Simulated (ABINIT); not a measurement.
# Quasiparticle gap of BP (P6_3mc) in ABINIT, part 2 of 3

How does a plane-wave GW calculation on BP (P6_3mc) run from the first input to the gap?

ABINIT 10.8.3; LDA and many-body steps on it, plane waves. Known limits of the many-body steps: not at the basis limit; coarse k mesh.

So far. Step 2 (Ground state): The gap is indirect, with the least direct gap 1.80 eV higher.

## 3. Bands along the symmetry lines

Level of this step: DFT, LDA, plane waves, norm-conserving pseudopotentials (ABINIT).

Levels along a band path, at the cheap level, show where the edges lie and whether the meshes to come will hold them.

Contents of run.abi:

```
acell 3*1.0 Angstrom
rprim 
  3.188315636131 0.000000000018 0.000000000000
  -1.594157818081 2.761162336164 0.000000000000
  0.000000000000 0.000000000000 5.290073530000
ntypat 2
znucl 5 15
natom 4
typat 1 1 2 2
xred 
  0.666666666667 0.333333333333 0.500407340000
  0.333333333333 0.666666666667 0.000407340000
  0.666666666667 0.333333333333 0.874592660000
  0.333333333333 0.666666666667 0.374592660000
pp_dirpath "pseudos"
pseudos "B.upf, P.upf"
ecut 34
iscf -2
irdden 1
kptopt 0
nkpt 75
kpt 
  0.00000000 0.00000000 0.00000000
  0.06250000 0.00000000 0.00000000
  0.12500000 0.00000000 0.00000000
  0.18750000 0.00000000 0.00000000
  0.25000000 0.00000000 0.00000000
  0.31250000 0.00000000 0.00000000
  0.37500000 0.00000000 0.00000000
  0.43750000 0.00000000 0.00000000
  0.50000000 0.00000000 0.00000000
  0.47916667 0.04166667 0.00000000
  0.45833333 0.08333333 0.00000000
  0.43750000 0.12500000 0.00000000
  0.41666666 0.16666666 0.00000000
  0.39583333 0.20833333 0.00000000
  0.37500000 0.25000000 0.00000000
  0.35416666 0.29166666 0.00000000
  0.33333333 0.33333333 0.00000000
  0.29166666 0.29166666 0.00000000
  0.25000000 0.25000000 0.00000000
  0.20833333 0.20833333 0.00000000
  0.16666666 0.16666666 0.00000000
  0.12500000 0.12500000 0.00000000
  0.08333333 0.08333333 0.00000000
  0.04166667 0.04166667 0.00000000
  0.00000000 0.00000000 0.00000000
  0.00000000 0.00000000 0.06250000
  0.00000000 0.00000000 0.12500000
  0.00000000 0.00000000 0.18750000
  0.00000000 0.00000000 0.25000000
  0.00000000 0.00000000 0.31250000
  0.00000000 0.00000000 0.37500000
  0.00000000 0.00000000 0.43750000
  0.00000000 0.00000000 0.50000000
  0.06250000 0.00000000 0.50000000
  0.12500000 0.00000000 0.50000000
  0.18750000 0.00000000 0.50000000
  0.25000000 0.00000000 0.50000000
  0.31250000 0.00000000 0.50000000
  0.37500000 0.00000000 0.50000000
  0.43750000 0.00000000 0.50000000
  0.50000000 0.00000000 0.50000000
  0.47916667 0.04166667 0.50000000
  0.45833333 0.08333333 0.50000000
  0.43750000 0.12500000 0.50000000
  0.41666666 0.16666666 0.50000000
  0.39583333 0.20833333 0.50000000
  0.37500000 0.25000000 0.50000000
  0.35416666 0.29166666 0.50000000
  0.33333333 0.33333333 0.50000000
  0.29166666 0.29166666 0.50000000
  0.25000000 0.25000000 0.50000000
  0.20833333 0.20833333 0.50000000
  0.16666666 0.16666666 0.50000000
  0.12500000 0.12500000 0.50000000
  0.08333333 0.08333333 0.50000000
  0.04166667 0.04166667 0.50000000
  0.00000000 0.00000000 0.50000000
  0.50000000 0.00000000 0.50000000
  0.50000000 0.00000000 0.43750000
  0.50000000 0.00000000 0.37500000
  0.50000000 0.00000000 0.31250000
  0.50000000 0.00000000 0.25000000
  0.50000000 0.00000000 0.18750000
  0.50000000 0.00000000 0.12500000
  0.50000000 0.00000000 0.06250000
  0.50000000 -0.00000000 0.00000000
  0.33333333 0.33333333 0.50000000
  0.33333333 0.33333333 0.43750000
  0.33333333 0.33333333 0.37500000
  0.33333333 0.33333333 0.31250000
  0.33333333 0.33333333 0.25000000
  0.33333333 0.33333333 0.18750000
  0.33333333 0.33333333 0.12500000
  0.33333333 0.33333333 0.06250000
  0.33333333 0.33333333 0.00000000
istwfk *1
nband 19
nbdbuf 6
tolwfr 1e-07
nstep 50
prtwf 0
prtvol 0
indata_prefix "in"
outdata_prefix "out"
tmpdata_prefix "tmp"
```

On the command line:

```
OMP_NUM_THREADS=1 mpirun -n 8 abinit run.abi > log
```

Numbers of over 12 decimals in the logs are rounded to 6 here.

What it wrote:

```text
.Version 10.8.3 of ABINIT. v10.8.2 released Aug 2026.

 Symmetries : space group P6_3 m c (#186); Bravais hP (primitive hexag.)
[... echo of the input left out ...]
== DATASET  1 ==================================================================
-   mpi_nproc: 8, omp_nthreads: 1 (-1 if OMP is not activated)

--- !DatasetInfo
iteration_state: {dtset: 1, }
dimensions: {natom: 4, nkpt: 75, mband: 19, nsppol: 1, nspinor: 1, nspden: 1, mpw: 3006, }
cutoff_energies: {ecut:  34.0, pawecutdg:  -1.0, }
electrons: {nelect:   1.60000000E+01, charge:   0.00000000E+00, occopt:   1.00000000E+00, tsmear:   1.00000000E-02, }

 Real(R)+Recip(G) space primitive vectors, cartesian coordinates (Bohr,Bohr^-1):
 R(1)=  6.0250434  0.0000000  0.0000000  G(1)=  0.1659739  0.0958251  0.0000000
 R(2)= -3.0125217  5.2178406  0.0000000  G(2)=  0.0000000  0.1916502  0.0000000
 R(3)=  0.0000000  0.0000000  9.9967902  G(3)=  0.0000000  0.0000000  0.1000321
 Unit cell volume ucvol=  3.1427625E+02 bohr^3
 Angles (23,13,12)=  9.00000000E+01  9.00000000E+01  1.20000000E+02 degrees

 getcut: wavevector=  0.0000  0.0000  0.0000  ngfft=  32  32  54
         ecut(hartree)=     34.000   => boxcut(ratio)=   2.02342

--- Pseudopotential description ------------------------------------------------
- B Generated using ONCVPSP code by D. R. Hamann
-  5.00000   3.00000  180309                  znucl, zion, pspdat
12 -1012 1 -1 1498                            pspcod,pspxc,lmax,lloc,mmax
     nproj     2     2     0
  pspatm : epsatm=    3.19369156
         --- l  ekb(1:nproj) -->
             0    8.437831    1.245441
             1   -3.670611   -0.766497
 pspatm: atomic psp has been read  and splines computed

- P Generated using ONCVPSP code by D. R. Hamann
- 15.00000   5.00000  180309                  znucl, zion, pspdat
12 -1012 2 -1 1298                            pspcod,pspxc,lmax,lloc,mmax
     nproj     2     2     2
  pspatm : epsatm=    7.03163270
         --- l  ekb(1:nproj) -->
             0    6.795192    1.078292
[...]
pspatm: atomic psp has been read  and splines computed

--------------------------------------------------------------------------------

================================================================================
 prteigrs : about to open file out_EIG
 Non-SCF case, kpt    1 (  0.00000  0.00000  0.00000), residuals and eigenvalues=
  5.76E-08  4.15E-08  3.62E-08  3.05E-08  5.37E-08  5.83E-08  4.78E-08  6.96E-08
  2.61E-08  4.94E-08  4.41E-08  4.49E-08  8.50E-08  5.51E-08  3.74E-08  2.13E-07
[...]
-2.9922E-01 -1.8008E-01 -6.4217E-02  2.0195E-01  2.0195E-01  2.6336E-01
  2.7940E-01  2.7940E-01  3.7971E-01  3.7971E-01  3.9606E-01  3.9734E-01
  4.9041E-01  4.9041E-01  5.6427E-01  6.2011E-01  6.2011E-01  6.5184E-01
  7.1124E-01
 Non-SCF case, kpt    2 (  0.06250  0.00000  0.00000), residuals and eigenvalues=
[...]
6.9370E-01
 Non-SCF case, kpt    3 (  0.12500  0.00000  0.00000), residuals and eigenvalues=
[...]
6.9868E-01
[...]
Non-SCF case, kpt   74 (  0.33333  0.33333  0.06250), residuals and eigenvalues=
[...]
6.7581E-01
 Non-SCF case, kpt   75 (  0.33333  0.33333  0.00000), residuals and eigenvalues=
[...]
9.4802E-02  1.0251E-01  3.1339E-01  5.4665E-01  5.4665E-01  5.5833E-01
  5.7058E-01  5.7058E-01  6.0290E-01  6.0290E-01  6.6789E-01  6.6826E-01
  6.7670E-01

--- !ResultsGS
iteration_state: {dtset: 1, }
comment   : Summary of ground state results
lattice_vectors:
- [  6.0250434,   0.0000000,   0.0000000, ]
- [ -3.0125217,   5.2178406,   0.0000000, ]
- [  0.0000000,   0.0000000,   9.9967902, ]
lattice_lengths: [   6.02504,    6.02504,    9.99679, ]
lattice_angles: [ 90.000,  90.000, 120.000, ] # degrees, (23, 13, 12)
lattice_volume:   3.1427625E+02
convergence: {deltae:  0.000E+00, res2:  0.000E+00, residm:  9.972E-08, diffor:  0.000E+00, }
etotal    :  -1.98888109E+01
entropy   :   0.00000000E+00
fermie    :   2.79400463E-01
cartesian_stress_tensor: null
pressure_GPa: null
xred      :
- [  6.6667E-01,   3.3333E-01,   5.0041E-01,  B]
- [  3.3333E-01,   6.6667E-01,   4.0734E-04,  B]
- [  6.6667E-01,   3.3333E-01,   8.7459E-01,  P]
- [  3.3333E-01,   6.6667E-01,   3.7459E-01,  P]
cartesian_forces: null
force_length_stats: {min: null, max: null, mean: null, }

 Integrated electronic density in atomic spheres:
 ------------------------------------------------
 Atom  Sphere_radius  Integrated_density
[...]
================================================================================

 ----iterations are completed or convergence reached----

 Mean square residual over all n,k,spin=   47.833E-09; max=  99.720E-09
 reduced coordinates (array xred) for    4 atoms
[...]
cartesian coordinates (angstrom) at end:
    1      1.594158     0.920387     2.647192
    2     -1.033e-11     1.840775     0.00215486
    3      1.594158     0.920387     4.626659
    4     -1.033e-11     1.840775     1.981623
 length scales=  1.889726125908  1.889726125908  1.889726125908 bohr
              =  1.000000000000  1.000000000000  1.000000000000 angstroms
 prteigrs : about to open file out_EIG
 Eigenvalues (hartree) for nkpt=  75  k points:
 kpt#   1, nband= 19, wtk=  1.00000, kpt=  0.0000  0.0000  0.0000 (reduced coord)
[...]
kpt#   2, nband= 19, wtk=  1.00000, kpt=  0.0625  0.0000  0.0000 (reduced coord)
[...]
kpt#   3, nband= 19, wtk=  1.00000, kpt=  0.1250  0.0000  0.0000 (reduced coord)
[...]
kpt#  74, nband= 19, wtk=  1.00000, kpt=  0.3333  0.3333  0.0625 (reduced coord)
[...]
0.66928    0.66971    0.67581
 kpt#  75, nband= 19, wtk=  1.00000, kpt=  0.3333  0.3333  0.0000 (reduced coord)
  -0.13951   -0.13951    0.00279    0.01117    0.01117    0.09480    0.09480    0.10251
   0.31339    0.54665    0.54665    0.55833    0.57058    0.57058    0.60290    0.60290
   0.66789    0.66826    0.67670

== END DATASET(S) ==============================================================
================================================================================

 -outvars: echo values of variables after computation  --------
            nband          19
             nkpt          75
          spgroup         186
 [... the other variables as echoed above ...]

 Calculation completed.
```

Wall time 7.2 s (8 MPI ranks of Arm Neoverse V1, shared host); peak memory 0.52 GiB.

This step gave:

| Property | Result |
| --- | --- |
| gap | 0.9249 eV |
| k of the valence top | 0, 0, 0 |
| k of the conduction bottom | 0.3333, 0.3333, 0 |
| least direct gap | 2.730 eV |

The gap is 0.925 eV, as in the run before at this level.

Electronic bands along the path, in eV, zero at the top of the highest filled band; v1 is the highest filled band, c1 the lowest empty one:

```
    point     v4     v3     v2     v1    c1    c2    c3    c4
        Γ  -2.11  -0.44   0.00   0.00  2.73  2.73  3.17  3.21
  halfway  -3.52  -3.48  -1.87  -1.25  1.88  3.98  4.36  5.23
        M  -6.41  -4.34  -4.25  -2.06  1.13  3.70  4.45  4.66
  halfway  -6.44  -5.60  -4.34  -3.50  1.91  3.56  6.00  6.71
        K  -7.30  -5.02  -5.02  -4.81  0.92  7.27  7.27  7.59
  halfway  -4.80  -3.82  -2.25  -2.10  3.06  3.73  4.53  5.26
        Γ  -2.11  -0.44   0.00   0.00  2.73  2.73  3.17  3.21
  halfway  -1.89  -1.89  -0.47  -0.47  3.18  3.18  3.35  3.73
        A  -1.28  -1.28  -1.28  -1.28  3.67  3.67  4.13  4.13
  halfway  -4.04  -4.04  -2.60  -2.60  2.58  2.58  5.24  5.24
        L  -3.44  -3.44  -3.32  -3.32  2.12  2.12  2.67  2.67
  halfway  -5.17  -5.17  -3.02  -3.02  2.82  2.82  4.35  4.35
        H  -6.50  -6.50  -2.85  -2.85  3.13  3.13  4.78  4.78
  halfway  -3.97  -3.97  -3.63  -3.63  3.77  3.77  4.96  4.96
        A  -1.28  -1.28  -1.28  -1.28  3.67  3.67  4.13  4.13
jump to L  -3.44  -3.44  -3.32  -3.32  2.12  2.12  2.67  2.67
  halfway  -5.13  -4.11  -3.36  -2.56  1.40  2.55  3.57  5.18
        M  -6.41  -4.34  -4.25  -2.06  1.13  3.70  4.45  4.66
jump to H  -6.50  -6.50  -2.85  -2.85  3.13  3.13  4.78  4.78
  halfway  -7.26  -5.45  -3.90  -3.90  2.12  4.71  4.71  7.23
        K  -7.30  -5.02  -5.02  -4.81  0.92  7.27  7.27  7.59
```

## 4. Empty states on the mesh, 6×6×4 mesh, 861 bands

The sums over transitions need many empty states on a uniform mesh; this step solves for them.

Contents of run.abi:

```
acell 3*1.0 Angstrom
rprim 
  3.188315636131 0.000000000018 0.000000000000
  -1.594157818081 2.761162336164 0.000000000000
  0.000000000000 0.000000000000 5.290073530000
ntypat 2
znucl 5 15
natom 4
typat 1 1 2 2
xred 
  0.666666666667 0.333333333333 0.500407340000
  0.333333333333 0.666666666667 0.000407340000
  0.666666666667 0.333333333333 0.874592660000
  0.333333333333 0.666666666667 0.374592660000
pp_dirpath "pseudos"
pseudos "B.upf, P.upf"
ecut 34
ngkpt 6 6 4
nshiftk 1
shiftk 0 0 0
kptopt 1
chksymbreak 0
irdden 1
istwfk *1
nband 861
prtvol 0
optdriver 6
gwr_task "HDIAGO"
paral_kgb 0
occopt 1
indata_prefix "in"
outdata_prefix "out"
tmpdata_prefix "tmp"
```

What it wrote:

```text
[banner, memory and clock lines left out]
.Version 10.8.3 of ABINIT. v10.8.2 released Aug 2026.

 Symmetries : space group P6_3 m c (#186); Bravais hP (primitive hexag.)
[... echo of the input left out ...]
== DATASET  1 ==================================================================
-   mpi_nproc: 8, omp_nthreads: 1 (-1 if OMP is not activated)

--- !DatasetInfo
iteration_state: {dtset: 1, }
dimensions: {natom: 4, nkpt: 21, mband: 861, nsppol: 1, nspinor: 1, nspden: 1, mpw: 2997, }
cutoff_energies: {ecut:  34.0, pawecutdg:  -1.0, }
electrons: {nelect:   1.60000000E+01, charge:   0.00000000E+00, occopt:   1.00000000E+00, tsmear:   1.00000000E-02, }

.Using double precision arithmetic; gwpc =  8

- Reading GS density from: in_DEN

--- Pseudopotential description ------------------------------------------------
- B Generated using ONCVPSP code by D. R. Hamann
-  5.00000   3.00000  180309                  znucl, zion, pspdat
12 -1012 1 -1 1498                            pspcod,pspxc,lmax,lloc,mmax
     nproj     2     2     0
  pspatm : epsatm=    3.19369156
         --- l  ekb(1:nproj) -->
             0    8.437831    1.245441
             1   -3.670611   -0.766497
 pspatm: atomic psp has been read  and splines computed

- P Generated using ONCVPSP code by D. R. Hamann
- 15.00000   5.00000  180309                  znucl, zion, pspdat
12 -1012 2 -1 1298                            pspcod,pspxc,lmax,lloc,mmax
     nproj     2     2     2
  pspatm : epsatm=    7.03163270
         --- l  ekb(1:nproj) -->
             0    6.795192    1.078292
             1    3.452929    0.907117
             2   -3.024864   -0.802189
 pspatm: atomic psp has been read  and splines computed

   3.27210376E+02                                ecore*ucvol(ha*bohr**3)

 Total charge density [el/Bohr^3]
)     Maximum=    1.4321E-01  at reduced coord.    0.9063    0.4688    0.9259
)     Minimum=    2.3193E-03  at reduced coord.    0.3125    0.6563    0.3704
   Integrated=    1.6000E+01

 === KS gaps after direct diagonalization ===
 Indirect band gap semiconductor
 Fundamental gap:     0.925 (eV)
   VBM:     7.603 (eV) at k: [ 0.0000E+00,  0.0000E+00,  0.0000E+00]
   CBM:     8.528 (eV) at k: [ 3.3333E-01,  3.3333E-01,  0.0000E+00]
 Direct gap:         2.730 (eV) at k: [ 0.0000E+00,  0.0000E+00,  0.0000E+00]

== END DATASET(S) ==============================================================

 -outvars: echo values of variables after computation  --------
           etotal      0.0000000000E+00
            nband         861
             nkpt          21
          spgroup         186
 [... the other variables as echoed above ...]

 Calculation completed.
```

Elapsed: 68 s, on 8 MPI ranks; peak memory 4.5 GiB; 9.1 min of CPU time.

This step gave:

```yaml
gap: 0.9250 eV
k_of_the_valence_top: 0, 0, 0
k_of_the_conduction_bottom: 0.3333, 0.3333, 0
least_direct_gap: 2.730 eV
k_points_computed: 21
lowest_point_of_the_top_converged_band_above_the_valence_top: 379.9928 eV
```

On this mesh the gap is 0.925 eV.

## 5. Screening, 6×6×4 mesh, 401 bands, screening to 300.4 eV

The RPA dielectric matrix is built and inverted for each q.

This step: RPA screening on LDA, plane waves, norm-conserving pseudopotentials.

run.abi, as its differences from that of step 4:

```diff
@@ -22,10 +22,11 @@
 chksymbreak 0
-irdden 1
 istwfk *1
-nband 861
-prtvol 0
-optdriver 6
-gwr_task "HDIAGO"
-paral_kgb 0
 occopt 1
+irdwfk 1
+optdriver 3
+nband 401
+ecuteps 11.04
+inclvkb 2
+awtr 1
+symchi 1
 indata_prefix "in"
```

What it wrote:

```text
.Version 10.8.3 of ABINIT. v10.8.2 released Aug 2026.

 Symmetries : space group P6_3 m c (#186); Bravais hP (primitive hexag.)
[... echo of the input left out ...]
== DATASET  1 ==================================================================
-   mpi_nproc: 8, omp_nthreads: 1 (-1 if OMP is not activated)

--- !DatasetInfo
iteration_state: {dtset: 1, }
dimensions: {natom: 4, nkpt: 21, mband: 401, nsppol: 1, nspinor: 1, nspden: 1, mpw: 2997, }
cutoff_energies: {ecut:  34.0, pawecutdg:  -1.0, }
electrons: {nelect:   1.60000000E+01, charge:   0.00000000E+00, occopt:   1.00000000E+00, tsmear:   1.00000000E-02, }

 SCREENING: Calculation of the susceptibility and dielectric matrices

 Based on a program developped by R.W. Godby, V. Olevano, G. Onida, and L. Reining.
 Incorporated in ABINIT by V. Olevano, G.-M. Rignanese, and M. Torrent.
.Using double precision arithmetic ; gwpc =  8

[... cell and pseudopotentials left out ...]
--------------------------------------------------------------------------------

 ==== K-mesh for the wavefunctions ====
 Number of points in the irreducible wedge :    21
[... list of points left out ...]
 Together with 12 symmetry operations and time-reversal symmetry
 yields   144 points in the full Brillouin Zone.

 ==== Q-mesh for the screening function ====
 Number of points in the irreducible wedge :    21
[... list of points left out ...]
 Together with 12 symmetry operations and time-reversal symmetry
 yields   144 points in the full Brillouin Zone.

 setmesh: FFT mesh size selected  =    27x   27x   48
          total number of points  =        34992

 vcoul_init : cutoff-mode = AUXILIARY_FUNCTION
 q-points for optical limit:   1
     1)      0.000010    0.000020    0.000030

- screening: taking advantage of time-reversal symmetry
- Maximum band index for partially occupied states nbvw = 8
- Remaining bands to be divided among processors   nbcw = 393
- Number of bands treated by each node ~49

 Number of electrons calculated from density =   16.0000; Expected =   16.0000
 average of density, n =  0.050911
 r_s =    1.6738
 omega_plasma =   21.7651 [eV]

 calculating chi0 at frequencies [eV] :
  1    0.000000E+00    0.000000E+00
  2    0.000000E+00    2.176506E+01

--------------------------------------------------------------------------------
  q-point number  1        q = ( 0.000000, 0.000000, 0.000000) [r.l.u.]
--------------------------------------------------------------------------------
[... chi0 elements left out ...]
 For q-point:  0.000010 0.000020 0.000030
  dielectric constant =   9.3817
  dielectric constant without local fields =  10.2998

  Average fulfillment of the sum rule on Im[epsilon] for q-point    1 :     95.49  [%]
[... wings left out ...]
  q-point number  2        q = ( 0.166667, 0.000000, 0.000000) [r.l.u.]
--------------------------------------------------------------------------------
[... chi0 elements left out ...]
  Average fulfillment of the sum rule on Im[epsilon] for q-point    2 :     95.95  [%]

 [... 19 further q-points ...]
```

The job ended after 14 min (8 MPI ranks; peak memory 7 GiB).

Numbers from this step:

| Quantity | Value |
| --- | --- |
| ε∞ with local fields, on this mesh, along the program's q direction | 9.382 |
| the same without local fields | 10.30 |
| plasma frequency | 21.77 eV |
| plane waves in the screening matrix | 549 |

Local fields lower ε∞ by 9 %.

(Part 2 of 3 ends here.)

[Paths, hosts, dates, memory and timing lines, banners, echoed tables and standing remarks are left out of the program output.]

[Logs are printed without paths, hosts, clocks, repeated set-up lines and the standing remarks that a program may print on its own settings, such as how far it seeks lower states.]

[Runs of the session that timed out or met a known fault of the program may be left out.]

[Hosts, paths, dates, database ids (printed as entryN), source tags and the programs' standing remarks are cut or masked in the printed files.]

[G0W0 gaps are taken among the corrected bands and points alone; a level outside them can change the order at an edge.]

[Where the unnamed code stands beside ABINIT at settings called matched, ABINIT's density can come from a denser mesh and the files from another edition; pairs whose starting gaps differed by over 0.03 eV were left out, so agreement reads better than it is.]
